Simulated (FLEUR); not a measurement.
# Magnetic state of EuSe from several starts, part 3 of 3

Does EuSe prefer parallel or opposed moments?

FLEUR MaX-R8.1; LDA (VWN) with U = 6.7 eV, J = 0.7 eV on Eu f; all-electron FLAPW, Dirac cores, scalar-relativistic bands.

So far, largest spin moment in the muffin-tin sphere (μB): step 2 (start 1: ferro +) 6.96; step 3 (start 2: antiferro q=(0,0,1/2) +-) 6.97; step 4 (order 3, typed as antiferro q=(0,1/2,1/2) +-) 6.96.

## 6. Spin–orbit coupling, moments along [001]

Level of this step: LDA (VWN) with U = 6.7 eV, J = 0.7 eV on Eu f; all-electron FLAPW, Dirac cores, scalar-relativistic bands with spin-orbit coupling (FLEUR).

Spin–orbit coupling ties the spins to the lattice and lets orbital moments form.

A new self-consistent run of the start antiferro q=(0,0,1/2) +-, with the moments along z. Here n_mmp_mat seeds f states of whole m by Hund's three rules. The k list default-1 (kpts.xml, not shown) is a Γ-centred 6×6×3 mesh.

File inp.xml:

```
<?xml version="1.0" encoding="UTF-8" standalone="no"?>
<fleurInput fleurInputVersion="0.39">
   <comment>
      EuSe
   </comment>
   <calculationSetup>
      <cutoffs Kmax="3.6" Gmax="10.8" GmaxXC="10.8" numbands="146"/>
      <scfLoop itmax="130" minDistance="0.0001" maxIterBroyd="15" imix="Anderson" alpha="0.05" precondParam="0.0" spinf="2.0" sdNocoIR="T"/>
      <coreElectrons ctail="T" frcor="F" kcrel="0" coretail_lmax="0"/>
      <xcFunctional name="vwn" relativisticCorrections="F"/>
      <magnetism jspins="2"/>
      <soc l_soc="T" theta="0.0" phi="0.0" spav="F"/>
      <expertModes spex="0" secvar="F"/>
      <geometryOptimization l_f="F" forcealpha="1.0" forcemix="BFGS" epsdisp="0.00001" epsforce="0.00001"/>
      <ldaU l_linMix="F" mixParam="0.05" spinf="1.0"/>
   </calculationSetup>
   <cell>
      <bzIntegration valenceElectrons="66.0" mode="hist" fermiSmearingEnergy="0.00293995">
         <kPointListSelection listName="default-1"/>
         <xi:include xmlns:xi="http://www.w3.org/2001/XInclude" href="kpts.xml"> </xi:include>
      </bzIntegration>
      <xi:include xmlns:xi="http://www.w3.org/2001/XInclude" href="sym.xml"> </xi:include>
      <bulkLattice scale="1.0">
         <bravaisMatrix>
            <row-1>    0.0000000000000000     5.8496472186992996     5.8496472186992996</row-1>
            <row-2>    5.8496472186992996     0.0000000000000000     5.8496472186992996</row-2>
            <row-3>   11.6992944373985992    11.6992944373985992     0.0000000000000000</row-3>
         </bravaisMatrix>
      </bulkLattice>
   </cell>
   <atomSpecies>
      <species name="Europium (7.000" element="Eu" atomicNumber="63">
         <mtSphere radius="2.8" gridPoints="925" logIncrement="0.014"/>
         <atomicCutoffs lmax="10" lnonsphr="8"/>
         <electronConfig flipSpins="F">
            <coreConfig>(1s1/2) (2s1/2) (2p1/2) (2p3/2) (3s1/2) (3p1/2) (3p3/2) (4s1/2) (3d3/2) (3d5/2) (4p1/2) (4p3/2) (4d3/2) (4d5/2)</coreConfig>
            <valenceConfig>(5s1/2) (5p1/2) (5p3/2) (6s1/2) (4f5/2) (4f7/2)</valenceConfig>
            <stateOccupation state="(4f5/2)" spinUp="3.0" spinDown="0.0"/>
            <stateOccupation state="(4f7/2)" spinUp="4.0" spinDown="0.0"/>
         </electronConfig>
         <energyParameters s="6" p="6" d="5" f="4"/>
         <ldaU l="3" U="6.7" J="0.7" l_amf="F"/>
         <lo type="SCLO" l="0" n="5" eDeriv="0"/>
         <lo type="SCLO" l="1" n="5" eDeriv="0"/>
      </species>
      <species name="Europium (-7.000" element="Eu" atomicNumber="63">
         <mtSphere radius="2.8" gridPoints="925" logIncrement="0.014"/>
         <atomicCutoffs lmax="10" lnonsphr="8"/>
         <electronConfig flipSpins="F">
            <coreConfig>(1s1/2) (2s1/2) (2p1/2) (2p3/2) (3s1/2) (3p1/2) (3p3/2) (4s1/2) (3d3/2) (3d5/2) (4p1/2) (4p3/2) (4d3/2) (4d5/2)</coreConfig>
            <valenceConfig>(5s1/2) (5p1/2) (5p3/2) (6s1/2) (4f5/2) (4f7/2)</valenceConfig>
            <stateOccupation state="(4f5/2)" spinUp="0.0" spinDown="3.0"/>
            <stateOccupation state="(4f7/2)" spinUp="0.0" spinDown="4.0"/>
         </electronConfig>
         <energyParameters s="6" p="6" d="5" f="4"/>
         <ldaU l="3" U="6.7" J="0.7" l_amf="F"/>
         <lo type="SCLO" l="0" n="5" eDeriv="0"/>
         <lo type="SCLO" l="1" n="5" eDeriv="0"/>
      </species>
      <species name="Selenium (Se)" element="Se" atomicNumber="34">
         <mtSphere radius="2.8" gridPoints="925" logIncrement="0.014"/>
         <atomicCutoffs lmax="10" lnonsphr="8"/>
         <electronConfig flipSpins="F">
            <coreConfig>(1s1/2) (2s1/2) (2p1/2) (2p3/2) (3s1/2) (3p1/2) (3p3/2)</coreConfig>
            <valenceConfig>(4s1/2) (3d3/2) (3d5/2) (4p1/2) (4p3/2)</valenceConfig>
            <stateOccupation state="(4p1/2)" spinUp="0.666667" spinDown="0.666667"/>
            <stateOccupation state="(4p3/2)" spinUp="1.333333" spinDown="1.333333"/>
         </electronConfig>
         <energyParameters s="4" p="4" d="3" f="4"/>
      </species>
   </atomSpecies>
   <atomGroups>
      <atomGroup species="Europium (7.000">
         <relPos label="                   1">.0000000000 .0000000000 .0000000000</relPos>
         <force calculate="T" relaxXYZ="TTT"/>
      </atomGroup>
      <atomGroup species="Europium (-7.000">
         <relPos label="                   2">.0000000000 .0000000000 1.000/2.000</relPos>
         <force calculate="T" relaxXYZ="TTT"/>
      </atomGroup>
      <atomGroup species="Selenium (Se)">
         <relPos label="                   3">1.000/2.000 1.000/2.000 1.000/4.000</relPos>
         <relPos label="                   4">1.000/2.000 1.000/2.000 -1.000/4.000</relPos>
         <force calculate="T" relaxXYZ="TTT"/>
      </atomGroup>
   </atomGroups>
   <output dos="F" band="F" slice="F">
      <bandDOS minEnergy="-.5*Htr" maxEnergy="0.5*Htr" sigma="0.015" storeEVData="T"/>
      <plotting iplot="0" polar="F">
         <plot TwoD="T" vec1="  1.0  0.0  0.0" vec2="  0.0  1.0  0.0" vec3="  0.0  0.0  1.0" zero="  0.0  0.0  0.0" file="plot"/>
      </plotting>
      <moessbauerParams electricFieldGradient="F" isomerShift="F" coreHyperfine="F" valenceHyperfine="F"/>
   </output>
</fleurInput>
```

File crystal.txt:

```
EuSe
&input film=F cartesian=F /
0.00000000000  3.09550000000  3.09550000000
3.09550000000  0.00000000000  3.09550000000
6.19100000000  6.19100000000  0.00000000000
1.8897261246
1.0 1.0 1.0

4
63 0.00000000000  0.00000000000  0.00000000000 : 7.000
63 0.00000000000  0.00000000000  0.50000000000 : -7.000
34 0.50000000000  0.50000000000  0.25000000000
34 0.50000000000  0.50000000000  0.75000000000

&soc 0.0000000 0.0000000 /
&kpt div1=6 div2=6 div3=3 gamma=T /
```

Started as:

```bash
> OMP_NUM_THREADS=1 inpgen -f crystal.txt > inpgen.log  # inp.xml is then edited as shown
> OMP_NUM_THREADS=1 mpirun -n 4 fleur_MPI > fleur.log
```

Log:

```text
[banner, memory and clock lines left out]
Welcome to FLEUR        (www.flapw.de)
      MaX-Release 8.1          (www.max-centre.eu)

 ========== k-point set info ==========
 Selected k-point list: default-1
 k-point list type: mesh
 6 x 6 x 3
 Number of k points: 56

 [... set-up left out ...]
 Iteration:     1   Distance:       5.06684838 me/bohr^3
 Iteration:     2   Distance:       4.63945875 me/bohr^3
 Iteration:     3   Distance:       2.32988435 me/bohr^3
 Iteration:     4   Distance:       1.05015554 me/bohr^3
 Iteration:     5   Distance:       0.98667074 me/bohr^3
 Iteration:     6   Distance:       0.37920350 me/bohr^3
 Iteration:     7   Distance:       0.19330103 me/bohr^3
 Iteration:     8   Distance:       0.05366196 me/bohr^3
 Iteration:     9   Distance:       0.01099867 me/bohr^3
 Iteration:    10   Distance:       0.01119082 me/bohr^3
 Iteration:    11   Distance:       0.00196109 me/bohr^3
 Iteration:    12   Distance:       0.00138797 me/bohr^3
 Iteration:    13   Distance:       0.00019852 me/bohr^3
 Iteration:    14   Distance:       0.00002616 me/bohr^3

 ********************************************************************
 Run finished successfully
 Stop message:
   all done
 ********************************************************************

--- out.xml (last complete iteration) ---
<iteration numberForCurrentRun="   14" overallNumber="   14">
         [... left out ...]
         <bandgap value="1.7884518307" units="eV"/>
         <sumValenceSingleParticleEnergies value="-37.1527445059" units="Htr"/>
         <FermiEnergy value="0.2016397418" units="Htr"/>
         [... left out ...]
         <magneticMomentsInMTSpheres units="muBohr">
            <globalMagMoment atomType="1" vec="0.00000   0.00000   6.95904"/>
            <globalMagMoment atomType="2" vec="0.00000   0.00000  -6.95904"/>
            <globalMagMoment atomType="3" vec="0.00000   0.00000   0.00000"/>
         </magneticMomentsInMTSpheres>
         <orbitalMomentsInMTSpheres units="muBohr">
            <globalMagMoment atomType="1" vec="-0.00005  -0.00005  -0.00649"/>
            <globalMagMoment atomType="2" vec="0.00005   0.00005   0.00649"/>
            <globalMagMoment atomType="3" vec="0.00000   0.00000   0.00000"/>
         </orbitalMomentsInMTSpheres>
         [... left out ...]
         <totalEnergy value="   -26544.7275791697" units="Htr">
            <sumOfEigenvalues value="   -16148.9885279726">
               <coreElectrons value="-16111.8357834666"/>
               <valenceElectrons value="-37.1527445059"/>
            </sumOfEigenvalues>
         [... left out ...]
            <freeEnergy value="-26544.7275791697"/>
            <extrapolationTo0K value="-26544.7275791697"/>
         </totalEnergy>
         [... left out ...]
         <ldaUDensityMatrixConvergence>
            <distance spin="1" distance="0.000000"/>
            <distance spin="2" distance="0.000000"/>
         </ldaUDensityMatrixConvergence>
         <densityConvergence units="me/bohr^3">
            <chargeDensity spin="1" distance="0.0000147723"/>
            <chargeDensity spin="2" distance="0.0000147051"/>
            <overallChargeDensity distance="0.0000261649"/>
            <spinDensity distance="0.0000135763"/>
         </densityConvergence>
      </iteration>
```

Wall time 2.4 min (4 MPI ranks of AMD EPYC 9R45, shared host); peak memory 1.1 GiB; 9.7 min of CPU time.

Spin moment in the muffin-tin sphere by atom:

```csv
atom,spin moment in the muffin-tin sphere (μB)
Eu1,6.96
Eu2,-6.96
Se3,0.00
Se4,0.00
```

This step gave:

```yaml
free_energy: -722318.8350 eV
program_s_band_gap_on_this_mesh_in_a_metal_only_a_level_spacing: 1.788 eV
magnetization: 0 μB
final_state: antiferromagnetic
orbital_moment_along_the_spin: -0.00649 μB
```

Orbital moment in the sphere, along the spin axis by atom:

```csv
atom,"orbital moment in the sphere, along the spin axis (μB)"
Eu1,-0.0065
Eu2,0.0065
Se3,0.0000
Se4,0.0000
```

## 7. What came out

| Item | Value |
| --- | --- |
| lowest state found | antiferromagnetic (typed antiferro q=(0,0,1/2) +-) |
| largest site spin moment | 6.97 μB |
| next finished state | ferromagnetic, with opposed induced moments, 1.47 meV a seeded atom higher |
| orbital moment on the atom of largest spin, along its spin (spin–orbit run) | -0.00649 μB |
| spin plus orbital moment | Eu 6.95 μB |

In words: The lowest state found is antiferromagnetic, reached from the start antiferro q=(0,0,1/2) +-, with moments up to 6.97 μB. The two lowest states lie so close that the mesh, the functional or spin–orbit coupling could swap them. The shell is near half filling, where Hund's rules give no orbital moment. Only 3 starts were tried; other patterns of signs, canted and longer-period orders were not. The f shell is half filled, so the spin-only picture is fair.

[Logs and program files are shortened in this print: banners, set-up blocks, solver, clock and traceback lines can be left out without a mark of their own.]

[Logs are printed without paths, hosts, clocks, repeated set-up lines and the standing remarks that a program may print on its own settings, such as how far it seeks lower states.]

[Hosts, paths, dates, database ids (printed as entryN), source tags and the programs' standing remarks are cut or masked in the printed files.]

[Where a cell is said to come from a database of computed structures, the database is the Materials Project.]
